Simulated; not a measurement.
## Sb (R-3m, 2 atoms in the cell): free strain along a against strain, fitted and tested on a withheld row

System: Sb (R-3m, 2 atoms in the cell), 2 Sb in the cell. From the study “Sb (R-3m, 2 atoms in the cell) under uniaxial strain along c”.

Method: DFT PBEsol, scalar-relativistic, plane waves, PAW; PAW set soft_1. Settings shared by all rows: cutoff 420 eV, 12×12×12 k-mesh. Spin-orbit coupling is left out, which can matter for the heavy elements here. The PAW files were made for PBE; the program adapts parts of them to the functional of the run, but their partial waves stay those of PBE, an approximation that was not tested in this session. Only the zone centre was solved, so an instability at another wavevector cannot show here.

Stress is positive in compression; energies are extrapolated to zero smearing, and E0 is that at rest; the edges not held and the atoms are relaxed in each cell; all runs use 12×12×12 k points and Methfessel-Paxton smearing of 0.2 eV.

Computed values, one withheld:

```
strain (%)  free strain along a (%)
        -4                    0.908
        -3                    0.669
        -2                    0.435
        -1                    0.214
         0                    0.000
         1                        ?
         2                   -0.426
         3                   -0.646
         4                   -0.869
```

Choose a law, fit it, and give the withheld free strain along a (strain = 1 %).

**Law.** A free edge answers a strain in proportion at first, so a cubic holds the ratio and its change. In symbols, y = c0 + c1 x + c2 x² + c3 x³, both in %, with free strain along a in %.

**Fit.** Least squares on 8 rows gives c0 = -5.2806e-4, c1 = -0.21377, c2 = 0.00127 and c3 = -5.3199e-4.

```
strain (%)  computed      fit  computed − fit
        -4     0.908   0.9089         -0.0009
        -3     0.669   0.6666          0.0024
        -2     0.435   0.4363         -0.0013
        -1     0.214   0.2150         -0.0010
         0     0.000  -0.0005          0.0005
         2    -0.426  -0.4272          0.0012
         3    -0.646  -0.6448         -0.0012
         4    -0.869  -0.8693          0.0003
```

At zero strain the ratio is −c1 = 0.214, the Poisson ratio for this pair of directions.

**Prediction.** At strain = 1 % the law predicts -0.2136 %. The computed value is -0.212 %, 0.0016 above the prediction (0.7 % of it). The row lies between fitted rows, so this is an interpolation. The miss is about equal to the rms residual of the fit, 0.0013.

Measured cost of this study's runs, whether or not they are used above (PBEsol, Sb, 2 atoms, k-mesh 12×12×12, cutoff 420 eV), all on 4 threads of Intel Xeon at 2.50GHz (Skylake/Cascade Lake), shared host:

| run | runs | wall time |
| --- | --- | --- |
| cell relaxation | 10 | 36 to 97 s each |
| DFPT phonons | 9 | 74 s to 2 min each |

[Logs are printed without paths, hosts, clocks, repeated set-up lines and the standing remarks that a program may print on its own settings, such as how far it seeks lower states.]

[Hosts, paths, dates, database ids (printed as entryN), source tags and the programs' standing remarks are cut or masked in the printed files.]
